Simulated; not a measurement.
**MgI2: what the settings do to the optical spectrum**

Settings are changed, step by step, from a base run on MgI2.

Method: DFT, PBE, plane-wave PAW, default files, scalar-relativistic, independent-particle optical response without local fields.

Most raw output is cut from this account.

**1. The starting structure**

The cell holds 3 atoms: 2 I and 1 Mg. Its edges and angles: a = 4.140 Å, b = 4.140 Å, c = 30.680 Å, α = 90.0°, β = 90.0°, γ = 120.0°. It derives from MgI2. One layer cut from layered MgI2. Vacuum lies along c. The height across the vacuum is the one that the program set for its solve, not the one typed.

**2. Relaxation**

Spectra hang on bond lengths, so the cell is first brought to its minimum.

This step: DFT, PBE, plane-wave PAW, default files, scalar-relativistic, relaxation.

File input.yaml:

```yaml
crystal:
  lattice:
    - [4.14, 0.0, 0.0]
    - [-2.07, 3.58534517, 0.0]
    - [0.0, 0.0, 19.44]
  atoms:
    - { symbol: I, position: [0.0, 0.0, 0.58847737] }
    - { symbol: I, position: [0.66666667, 0.33333333, 0.41152263] }
    - { symbol: Mg, position: [0.33333333, 0.66666667, 0.5] }
  periodic: [true, true, false]
kpoints:
  mp_grid: { grid: [8, 8, 1] }
scf:
  occupations: { method: fermi_dirac, width: 0.05 }
hamiltonian:
  xc: pbe
  pseudopotentials: { kind: paw }
output:
  forces: true
  stress: true
relax:
  f_tol: 0.02
  max_steps: 50
  cell: {}
```

Run with:

```sh
$ dft run input.yaml --threads 4 --pin off --max-ram 8192MiB --backend cpu --events-out ev --progress --plain --runs-dir out
```

Run time: 7.8 s. Hardware: 4 threads of Arm Neoverse V2, shared host; peak memory 0.76 GiB; 28 s of CPU time.

With the open boundary the program solves in a cell lengthened to 30.7 Å along the normal; volumes below are of that cell.

The steps of the relaxation:

```csv
step,energy less that of the first step (eV),largest force component (eV/Å),volume (Å³)
1,0.0000,0.1154,455.39
2,-0.0075,0.1176,464.48
3,-0.0102,0.0377,464.99
4,-0.0114,0.0011,468.71
5*,-0.0116,0.0011,468.71
```

Relaxation steps marked * repeat the geometry before them on a plane-wave basis chosen anew for their cell, so energy and pressure can jump there.

Forces are held to the 12 operations that the run works with; a distortion that breaks them can't arise in this run.

```csv
cell as run,before,after,change
a (Å),4.140,4.200,+1.5 %
b (Å),4.140,4.200,+1.5 %
```

The atoms that moved most (Å, along periodic axes as changes of fractional coordinates times the final cell, across vacuum about the mean position):

```csv
atom,dx,dy,dz,length
I1,0.000,0.000,-0.044,0.044
I2,0.000,0.000,0.044,0.044
```

The relaxed structure:

```xyz
3
Lattice="4.2001 0.0000 0.0000 -2.1000 3.6374 0.0000 0.0000 0.0000 30.6800" Properties=species:S:1:pos:R:3
I     0.0000    0.0000   11.3956
I     2.1000    1.2125    8.0444
Mg    0.0000    2.4249    9.7200
```

The relaxation ends with a largest force component of 0.0011 eV/Å.

**3. Spectrum**

With the density converged, the vertical transitions are summed over the zone.

This step: DFT, PBE, plane-wave PAW, default files, scalar-relativistic, independent-particle optical response without local fields.

File input.yaml:

```yaml
crystal:
  lattice:
    - [4.2000923368, 0.0, 0.0]
    - [-2.1000461684, 3.6373866619, 0.0]
    - [0.0, 0.0, 18.35]
  atoms:
    - { symbol: I, position: [0.0, 0.0, 0.5913148473] }
    - { symbol: I, position: [0.6666666667, 0.3333333333, 0.4086851527] }
    - { symbol: Mg, position: [0.3333333333, 0.6666666667, 0.5] }
kpoints:
  mp_grid: { grid: [7, 7, 1] }
scf:
  occupations: { method: fixed }
hamiltonian:
  xc: pbe
  pseudopotentials: { kind: paw }
output:
  optics:
    e_range: [0, 12]
    de: 0.05
    sigma: 0.05
    nscf_kmesh: { grid: [15, 15, 1] }
    bands: { spectra_wanted_up_to: 12 }
```

Wall time 28 s (4 threads); peak memory 1.1 GiB; 1.8 min of CPU time.

Read-outs, printed or worked out from the files:

| Property | Result |
| --- | --- |
| static polarisability along x | 2.118 Å |
| onset (0.5 % absorbance, or the direct gap if higher) | 3.996 eV |
| strongest absorbance peak | 7.306 eV |
| peak absorbance | 22.81 % |
| least direct gap on the mesh | 3.996 eV |
| bands summed | 58 |
| spectra valid up to | 16.55 eV |
| program's estimate of the k-sum error in Im epsilon | 0.17 % |
| electrons in the f-sum | 17.58 |

The absorbance of the free sheet, E ∥ x or y has structure finer than the step of the table below, so its rows give means over 0.25 eV, whole bins alone (the curve runs from 0 to 12 eV). Peaks (eV: height): 5.300: 17.9, 5.900: 21.2, 6.450: 17.7, 7.300: 22.8, 8.000: 18.2.

Table of absorbance of the free sheet, E ∥ x or y by photon energy; means over each step:

photon energy (eV), absorbance of the free sheet, E ∥ x or y (%) and a bar:
```
     3.75        0.0 
     4.00        1.4 ##
     4.25        2.7 ####
     4.50        3.1 ####
     4.75        6.5 #########
     5.00       12.1 #################
     5.25       15.5 ######################
     5.50        9.8 ##############
     5.75       13.4 ###################
     6.00       18.0 #########################
     6.25       13.9 ####################
     6.50       16.4 #######################
     6.75       15.6 ######################
     7.00       17.2 ########################
     7.25       21.3 ##############################
     7.50       15.9 ######################
     7.75       14.6 #####################
     8.00       17.0 ########################
     8.25       13.9 ####################
     8.50       11.3 ################
     8.75        9.2 #############
     9.00        7.3 ##########
     9.25        5.8 ########
     9.50        6.2 #########
     9.75        6.7 #########
    10.00        6.9 ##########
    10.25        7.0 ##########
    10.50        6.4 #########
    10.75        6.9 ##########
    11.00        5.2 #######
    11.25        4.7 #######
    11.50        4.1 ######
    11.75        3.6 #####
```

**4. Open boundary along the normal**

Images of the sheet along the normal can still act on each other, so their distance or their coupling is changed.

input.yaml, as its differences from that of step 3:

```diff
@@ -9,2 +9,3 @@
     - { symbol: Mg, position: [0.3333333333, 0.6666666667, 0.5] }
+  periodic: [true, true, false]
 kpoints:
```

Run time: 51 s. Hardware: 4 threads; peak memory 1.6 GiB; 3.2 min of CPU time.

Numbers from this step:

| Property | Result |
| --- | --- |
| strongest absorbance peak | 7.296 eV |
| peak absorbance | 22.74 % |
| bands summed | 68 |
| spectra valid up to | 17.15 eV |
| program's estimate of the k-sum error in Im epsilon | 0.18 % |
| electrons in the f-sum | 17.68 |

The absorbance of the free sheet has structure finer than the step of the table below, so its rows give means over 0.25 eV, whole bins alone (the curve runs from 0 to 12 eV). Peaks (eV: height): base run 5.300: 17.9, 5.900: 21.2, 6.450: 17.7, 7.300: 22.8, 8.000: 18.2; open boundary along the normal 5.300: 17.9, 5.900: 21.2, 6.450: 18.0, 7.300: 22.7, 7.900: 17.2.

The runs together. Table of absorbance of the free sheet by photon energy; means over each step:

```csv
photon energy (eV),base run (%),open boundary along the normal (%)
3.75,5.0e-4,4.9e-4
4.00,1.44,1.44
4.25,2.68,2.68
4.50,3.05,3.05
4.75,6.45,6.46
5.00,12.1,12.1
5.25,15.5,15.5
5.50,9.83,9.82
5.75,13.4,13.4
6.00,18.0,18.0
6.25,13.9,13.8
6.50,16.4,16.5
6.75,15.6,15.4
7.00,17.2,17.4
7.25,21.3,21.5
7.50,15.9,15.0
7.75,14.6,15.6
8.00,17.0,16.7
8.25,13.9,14.6
8.50,11.3,10.6
8.75,9.24,8.63
9.00,7.30,7.00
9.25,5.85,6.47
9.50,6.19,6.63
9.75,6.74,6.67
10.00,6.87,7.37
10.25,7.01,6.52
10.50,6.45,6.38
10.75,6.89,6.46
11.00,5.19,5.40
11.25,4.69,4.88
11.50,4.10,4.10
11.75,3.63,3.68
```

The static polarisability stays at 2.12 Å, the least direct gap stays at 4.00 eV, the onset stays at 4.00 eV and the strongest peak hardly moves (7.306 to 7.296 eV), at 1.8 times the base run's time.

**5. Scissors of 1 eV**

The gap is opened by hand; the transitions move up and the static response falls.

input.yaml, as its differences from that of step 4:

```diff
@@ -9,3 +9,2 @@
     - { symbol: Mg, position: [0.3333333333, 0.6666666667, 0.5] }
-  periodic: [true, true, false]
 kpoints:
@@ -22,2 +21,3 @@
     sigma: 0.05
+    scissors: 1.0
     nscf_kmesh: { grid: [15, 15, 1] }
```

It took 25 s on 4 threads; peak memory 1.3 GiB; 98 s of CPU time.

This step gave:

* static polarisability along x: 1.844 Å
* onset (0.5 % absorbance, or the direct gap if higher): 4.996 eV
* strongest absorbance peak: 8.305 eV
* peak absorbance: 25.02 %
* least direct gap on the mesh: 4.996 eV
* bands summed: 53
* spectra valid up to: 16.64 eV
* program's estimate of the k-sum error in Im epsilon: 0.17 %
* electrons in the f-sum: 16.88

The absorbance of the free sheet has structure finer than the step of the table below, so its rows give means over 0.25 eV, whole bins alone (the curve runs from 0 to 12 eV). Peaks (eV: height): base run 5.300: 17.9, 5.900: 21.2, 6.450: 17.7, 7.300: 22.8, 8.000: 18.2; scissors of 1 eV 6.300: 20.5, 6.900: 23.8, 7.450: 19.8, 8.300: 25.0, 9.000: 20.0.

The runs together. The absorbance of the free sheet by photon energy; means over each step:

```csv
photon energy (eV),base run (%),scissors of 1 eV (%)
3.75,5.0e-4,0
4.00,1.44,0
4.25,2.68,0
4.50,3.05,0
4.75,6.45,6.3e-4
5.00,12.1,1.79
5.25,15.5,3.29
5.50,9.83,3.70
5.75,13.4,7.65
6.00,18.0,14.1
6.25,13.9,17.9
6.50,16.4,11.4
6.75,15.6,15.3
7.00,17.2,20.3
7.25,21.3,15.7
7.50,15.9,18.4
7.75,14.6,17.5
8.00,17.0,19.2
8.25,13.9,23.4
8.50,11.3,17.6
8.75,9.24,16.2
9.00,7.30,18.7
9.25,5.85,15.2
9.50,6.19,12.5
9.75,6.74,10.2
10.00,6.87,8.04
10.25,7.01,6.44
10.50,6.45,6.80
10.75,6.89,7.38
11.00,5.19,7.50
11.25,4.69,7.63
11.50,4.10,7.01
11.75,3.63,7.47
```

The static polarisability goes from 2.12 to 1.84 Å, the least direct gap goes from 4.00 to 5.00 eV, the onset goes from 4.00 to 5.00 eV and the strongest peak goes from 7.31 to 8.31 eV, at about the same cost.

**6. Runs side by side**

Times are for 4 threads of Arm Neoverse V2, shared host. Results by setting:

```csv
no.,run,static polarisability along x (Å),"onset (0.5 % absorbance, or the direct gap if higher) (eV)",strongest absorbance peak (eV),time,memory (GiB)
1,spectrum,2.118,3.996,7.306,28 s,1.1
2,open boundary along the normal,2.118,3.996,7.296,51 s,1.6
3,scissors of 1 eV,1.844,4.996,8.305,25 s,1.3
```

**7. Outcome**

| Quantity | Value |
| --- | --- |
| static polarisability along x | 2.12 Å |
| onset (0.5 % absorbance, or the direct gap if higher) | 4.00 eV |
| strongest absorbance peak | 7.31 eV |
| peak absorbance | 22.8 % |

In words: The static polarisability moves most in “scissors of 1 eV” (-13 %). It changes by under 1 % in “open boundary along the normal”. In the base run the highest peak of the absorbance is 22.8 % of normally incident light, at 7.31 eV (E ∥ x, up to 12 eV). Across the runs of step 6 the static polarisability along x runs from 1.84 Å (scissors of 1 eV) to 2.12 Å (spectrum), while the wall time spans a factor of 2.0. Excitons and phonon-assisted transitions are missing, and so are local fields; PBE gaps are as a rule too small, which pulls the onset down and the polarisability up. In the base run ε includes the program's bounded estimate of what the bands above those summed add. Spin-orbit coupling is left out although heavy atoms are present. In the base run the cell is 18.4 Å high, and the in-plane polarisability is (ε − 1) times that height over 4π; a run in another cell uses its own height.

[Logs are printed without paths, hosts, clocks, repeated set-up lines and the standing remarks that a program may print on its own settings, such as how far it seeks lower states.]

[Hosts, paths, dates, database ids (printed as entryN), source tags and the programs' standing remarks are cut or masked in the printed files.]
